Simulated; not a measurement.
# CaP2Rh2 (I4/mmm): Migdal–Eliashberg transition temperature, part 2 of 2

Aim: the phonon-mediated transition temperature of CaP2Rh2 (I4/mmm) at ambient pressure, over a range of μ*. The cell shown first is a relaxed one, from steps not shown here.

DFT PBEsol, scalar-relativistic, plane waves, PAW.

So far, highest frequency, solved or plainly interpolated (cm⁻¹): step 2 (resistivity: q 3×3×3, k 9×9×9, scattering 16×16×16) 432.

## Step 3: Coupling and resistivity: q 4×4×4, k 12×12×12, scattering 20×20×20

The next rung changes the q mesh, which sets the reach of the force constants and couplings; the k mesh of the density and its response; the scattering mesh, which samples the Fermi surface.

File input.yaml:

```yaml
crystal:
  lattice:
    - [-1.9895229074, 1.9895229074, 4.8253746522]
    - [1.9895229074, -1.9895229074, 4.8253746522]
    - [1.9895229074, 1.9895229074, -4.8253746522]
  atoms:
    - { symbol: Ca, position: [0.0, 0.0, 0.0] }
    - { symbol: P, position: [0.6157312198, 0.6157312198, 0.0] }
    - { symbol: P, position: [0.3842687802, 0.3842687802, 0.0] }
    - { symbol: Rh, position: [0.75, 0.25, 0.5] }
    - { symbol: Rh, position: [0.25, 0.75, 0.5] }
kpoints:
  mp_grid: { grid: [12, 12, 12] }
hamiltonian:
  xc: pbesol
scf:
  occupations: { method: methfessel_paxton, width: 0.2 }
output:
  eigenvalues: true
phonons:
  method: dfpt
  qmesh: [4, 4, 4]
  temperatures: { t_max: 1000, t_step: 50 }
  qpath:
    path:
      - [0.0, 0.0, 0.0]
      - [0.0, 0.0, 0.5]
      - [0.25, 0.25, 0.25]
      - [0.0, 0.5, 0.0]
      - [0.0, 0.0, 0.0]
      - [0.5, 0.5, -0.5]
    npoints: 6
  electrical_resistivity:
    mesh: [20, 20, 20]
    temperatures: [20.0, 50.0, 80.0, 100.0, 150.0, 200.0, 273.0, 300.0, 400.0, 500.0, 600.0, 800.0]
  superconductivity: { mesh: [20, 20, 20] }
```

On the command line:

```bash
$ dft run input.yaml --threads 16 --pin off --max-ram 61440MiB --backend cuda --events-out ev --progress --plain --runs-dir out --max-vram 78GiB
```

Numbers of over 12 decimals in the logs are rounded to 6 here.

Log:

```text
[...]
Crystal: 5 atoms, lattice volume = 76.399 Å³
Basis set: ecut = 420 eV, 1493 PW (Γ), exchange–correlation on 80×80×80 points (8 copies of the dense FFT grid, shifted against one another)
Bands: 33, of which v1, the nominal top of the filled ones, is band 27 counted from 1 (26 counted from 0)
Symmetry: 16 space group operations
k-points: 163 of 1728
[...]
SCF iter   1: F=—  HF=-15956.531106 eV  |F-HF|=—  |Δ(HF+E_count)|=         —  Δρ=6.63e-3  dr2=2.98e-2  ethr=1.77e-3  ⟨swp⟩=7.0  Hψ=24241  notcnv=0
[...]
SCF iter   2: F=—  HF=-15956.525826 eV  |F-HF|=—  |Δ(HF+E_count)|=   5.28e-3  S|Δr|=    0.00e0  Δρ=3.40e-3  dr2=9.21e-3  ethr=5.52e-5  ⟨swp⟩=2.2  Hψ=8173  notcnv=0
[...]
SCF iter  11: F=-15956.523576 eV  HF=-15956.523576 eV  |F-HF|=1.82e-12  |Δ(HF+E_count)|=  5.46e-12  S|Δr|=    0.00e0  Δρ=2.49e-8  dr2=4.73e-13  ethr=1.00e-12  ⟨swp⟩=5.0  Hψ=21008  notcnv=0
SCF 1 converged in 11 iterations: F = -15956.523576 eV  dr2 = 4.73e-13
[...]
SCF iter   1: F=—  HF=-15956.523569 eV  |F-HF|=—  |Δ(HF+E_count)|=         —  Δρ=7.83e-7  dr2=2.04e-10  ethr=6.77e-7  ⟨swp⟩=3.1  Hψ=37951  notcnv=0
[...]
SCF 2 converged in 4 iterations: F = -15956.523576 eV  dr2 = 4.50e-12
[...]
SCF 3 converged in 11 iterations: F = -15956.523576 eV  dr2 = 4.69e-13
[...]
SCF converged after 11 iterations
[...]
vibrations of 64 cells: unjudged by the run; compare a larger repeat
[...]
--- Superconductivity: potentials and phonons of a 4×4×4 supercell ---
           mesh         λ    ħω_log (meV)  μ* declared at (meV)
       20×20×20    0.5263          23.967               29.931
       10×10×10    0.5386          23.897               29.635
          5×5×5    2.0923          37.247               43.233
  λ by the species' shares of the modes' patterns: Ca 0.0566, P 0.2152, Rh 0.2545
[...]
0.08      5.302         5.449         4.939         5.397         5.381         5.399          5.411
      0.10      4.111         4.213         3.708         4.026         4.120         4.099          4.115
      0.12      3.072         3.142         2.686         2.887         3.061         3.012          3.033
      0.13      2.612         2.669         2.251         2.403         2.604         2.546          2.570
      0.14      2.194         2.240         1.864         1.975         2.195         2.129          2.156
      0.16      1.480         1.509         1.228         1.274         1.510         1.438          1.469
      0.20      0.530         0.539         0.434         0.419         0.611         0.549          0.582
[...]
vibrations of 64 cells: unjudged by the run; compare a larger repeat
[...]
```

Elapsed: 4.1 min, on 1 × NVIDIA GB200 with 16 threads of Arm Neoverse V2, shared host; peak memory 14 GiB.

Numbers from this step:

```
zero-point energy                                 : 0.2038 eV/cell
highest frequency, solved or plainly interpolated : 429 cm⁻¹
resistivity at 300 K                              : 65.13 μΩ cm, mean of the axes
coupling constant λ                               : 0.5263
density of states at the Fermi level              : 1.695 states/eV a spin and cell
log mean phonon energy ħω_log                     : 23.97 meV
transport coupling constant λ_tr                  : 0.5046, 0.5046, 0.4875 (xx, yy, zz)
Drude plasma energy                               : 2.514, 2.514, 4.123 eV (xx, yy, zz)
resistivity times mean free path                  : 28.36, 28.36, 11.58 × 10⁻¹⁶ Ω m² (xx, yy, zz)
second-moment phonon energy ħω₂                   : 29.93 meV
```

Transition temperatures:

```
  μ*  McMillan Tc (K)  Allen–Dynes Tc (K)  isotropic Fermi-surface Tc (K)  isotropic full bandwidth Tc (K)  anisotropic Fermi-surface Tc (K)  anisotropic full bandwidth Tc (K)  anisotropic narrow window Tc (K)
0.08              5.3                5.45                            4.94                              5.4                              5.38                                5.4                              5.41
 0.1             4.11                4.21                            3.71                             4.03                              4.12                                4.1                              4.11
0.12             3.07                3.14                            2.69                             2.89                              3.06                               3.01                              3.03
0.13             2.61                2.67                            2.25                              2.4                               2.6                               2.55                              2.57
0.14             2.19                2.24                            1.86                             1.97                              2.19                               2.13                              2.16
0.16             1.48                1.51                            1.23                             1.27                              1.51                               1.44                              1.47
 0.2             0.53               0.539                           0.434                            0.419                             0.611                              0.549                             0.582
```

The Eliashberg function α²F has structure finer than the step of the table below, so its rows give means over 2 meV, whole bins alone (the curve runs from 0.216 to 55.2 meV). Peaks (meV: height): α²F 13.6: 0.227, 19.3: 0.241, 23.2: 0.359, 24.9: 0.187, 36.6: 0.382, 40.0: 0.469, 43.9: 0.348; α²F tr 14.5: 0.277, 23.2: 0.347, 24.9: 0.184, 36.6: 0.485, 40.0: 0.342, 43.9: 0.402.

The Eliashberg function α²F by phonon energy; means over each step:

```
phonon energy (meV)      α²F   α²F tr
                  2   7.2e-4   1.3e-4
                  4  0.00284  0.00105
                  6  0.00525  0.00381
                  8   0.0105   0.0100
                 10   0.0282   0.0258
                 12   0.0884   0.0898
                 14    0.208    0.259
                 16    0.127    0.145
                 18    0.158   0.0751
                 20    0.187    0.101
                 22    0.274    0.244
                 24    0.181    0.176
                 26    0.111    0.136
                 28   0.0511   0.0355
                 30  0.00227  0.00251
                 32   0.0391   0.0426
                 34   0.0818   0.0984
                 36    0.298    0.381
                 38    0.247    0.248
                 40    0.325    0.283
                 42    0.204    0.213
                 44    0.303    0.340
                 46    0.251    0.248
                 48    0.140    0.102
                 50   0.0765   0.0569
                 52   0.0654   0.0308
                 54   0.0739   0.0138
```

The Eliashberg function α²F has structure finer than the step of the table below, so its rows give means over 2 meV, whole bins alone (the curve runs from 0.216 to 55.2 meV). Peaks (meV: height): α²F 23.2: 0.359, 36.6: 0.382, 40.0: 0.469, 43.9: 0.348; Ca 23.2: 0.213, 26.2: 0.074; P 36.6: 0.331, 40.0: 0.447, 43.9: 0.342; Rh 13.6: 0.204, 19.3: 0.225, 21.0: 0.186, 24.9: 0.127.

Table of Eliashberg function α²F by phonon energy; means over each step:

```
phonon energy (meV)      α²F       Ca        P       Rh
                  2   7.2e-4   8.8e-5   1.3e-4   4.8e-4
                  4  0.00284   3.6e-4   5.6e-4  0.00194
                  6  0.00525   6.0e-4   9.5e-4  0.00366
                  8   0.0105  0.00106  0.00176  0.00777
                 10   0.0282  0.00217  0.00397   0.0221
                 12   0.0884  0.00439  0.00635   0.0777
                 14    0.208  0.00828   0.0110    0.188
                 16    0.127  0.00200  0.00616    0.119
                 18    0.158  0.00186  0.00822    0.148
                 20    0.187   0.0148   0.0145    0.158
                 22    0.274    0.104   0.0240    0.146
                 24    0.181   0.0763   0.0153   0.0890
                 26    0.111   0.0522  0.00959   0.0496
                 28   0.0511   0.0152  0.00183   0.0341
                 30  0.00227   5.1e-4   7.0e-5  0.00169
                 32   0.0391   2.2e-4   0.0309  0.00798
                 34   0.0818  0.00158   0.0660   0.0142
                 36    0.298   0.0119    0.256   0.0304
                 38    0.247  0.00935    0.222   0.0155
                 40    0.325   0.0102    0.307  0.00838
                 42    0.204  0.00739    0.194  0.00212
                 44    0.303  0.00412    0.297  0.00153
                 46    0.251  0.00163    0.249   8.7e-4
                 48    0.140   8.2e-4    0.138   2.4e-4
                 50   0.0765   3.4e-4   0.0761   1.7e-5
                 52   0.0654   1.3e-4   0.0652        0
                 54   0.0739   6.1e-5   0.0738        0
```

Anisotropic full-bandwidth solution, weighted at the Fermi level. Gaps:

```
 mu*  T (K)  mean gap (meV)  5 % (meV)  95 % (meV)  mean Z
 0.1   1.02           0.603      0.458        0.74    1.52
 0.1   2.05           0.575      0.436       0.706    1.52
 0.1   3.07           0.463      0.351       0.571    1.52
 0.1   3.69           0.313      0.237       0.387    1.52
0.13  0.636           0.369      0.268       0.464    1.52
0.13   1.27           0.351      0.255       0.442    1.52
0.13   1.91           0.283      0.205       0.357    1.52
0.13   2.29           0.191      0.138       0.241    1.52
0.16  0.359           0.205       0.14       0.266    1.52
0.16  0.719           0.195      0.133       0.253    1.52
0.16   1.08           0.156      0.107       0.203    1.52
0.16   1.29           0.105     0.0718       0.137    1.52
```

The dTc/da2F by phonon energy:

```
phonon energy (meV)  dTc/da2F (K/meV)
                  2              6.06
                  4              5.36
                  6              4.59
                  8              3.99
                 10              3.53
                 12              3.15
                 14              2.85
                 16              2.60
                 18              2.38
                 20              2.19
                 22              2.03
                 24              1.89
                 26              1.77
                 28              1.66
                 30              1.56
                 32              1.47
                 34              1.40
                 36              1.32
                 38              1.26
                 40              1.19
                 42              1.14
                 44              1.09
                 46              1.04
                 48             0.997
                 50             0.956
                 52             0.918
                 54             0.882
```

Share of the Fermi-level states against lambda of a state:

```
lambda of a state  share of the Fermi-level states
            0.367                           0.0028
            0.383                           0.0141
            0.398                           0.0215
            0.414                           0.0771
            0.430                           0.0773
            0.445                           0.0284
            0.461                           0.0496
            0.477                            0.105
            0.492                           0.0438
            0.508                           0.0723
            0.524                           0.0431
            0.540                           0.0436
            0.555                             0.04
            0.571                           0.0535
            0.587                           0.0337
            0.602                            0.135
            0.618                           0.0419
            0.634                           0.0457
            0.649                           0.0437
            0.665                            0.017
            0.681                           0.0103
            0.696                                0
            0.712                                0
            0.728                                0
```

## Step 4: Outcome

| Property | Result |
| --- | --- |
| meshes | q 4×4×4, k 12×12×12, scattering 20×20×20 |
| coupling constant λ | 0.526 |
| log mean phonon energy ħω_log | 24.0 meV |
| Allen–Dynes Tc at μ* = 0.1 | 4.21 K |
| Allen–Dynes Tc at μ* = 0.13 | 2.67 K |
| anisotropic Eliashberg Tc at μ* = 0.1 | 4.1 K |
| anisotropic Eliashberg Tc at μ* = 0.13 | 2.55 K |

In the last run (PBEsol, q 4×4×4, k 12×12×12, scattering 20×20×20), with λ = 0.53 and ħω_log = 24.0 meV, Tc at μ* = 0.13 is 2.6 K by McMillan's formula, 2.7 K by Allen and Dynes's and 2.5 K by the anisotropic Eliashberg equations. Raising μ* from 0.10 to 0.16 lowers the Allen–Dynes value from 4.2 to 1.5 K. The mean gap at a quarter of Tc gives 2Δ/k_B Tc = 3.36, against 3.53 in weak-coupling theory. The gap spreads from 0.27 to 0.46 meV over nine tenths of the Fermi surface. By the run's own test λ is not converged in the fine mesh: it moves by 2 % between the two finest, and by up to 19 % in the other runs. The run's transport test calls it not converged in the mesh; ρ(300 K) moves by 15 % in the component that moves most. Over the runs, λ takes the values 0.526 and 0.526, in the order shown. μ* is a typed number, phonons are harmonic, and spin fluctuations are left out; at μ* = 0.13 McMillan's formula turns 1 % in λ into about 4.6 % in Tc.

[Logs are printed without paths, hosts, clocks, repeated set-up lines and the standing remarks that a program may print on its own settings, such as how far it seeks lower states.]

[Hosts, paths, dates, database ids (printed as entryN), source tags and the programs' standing remarks are cut or masked in the printed files.]
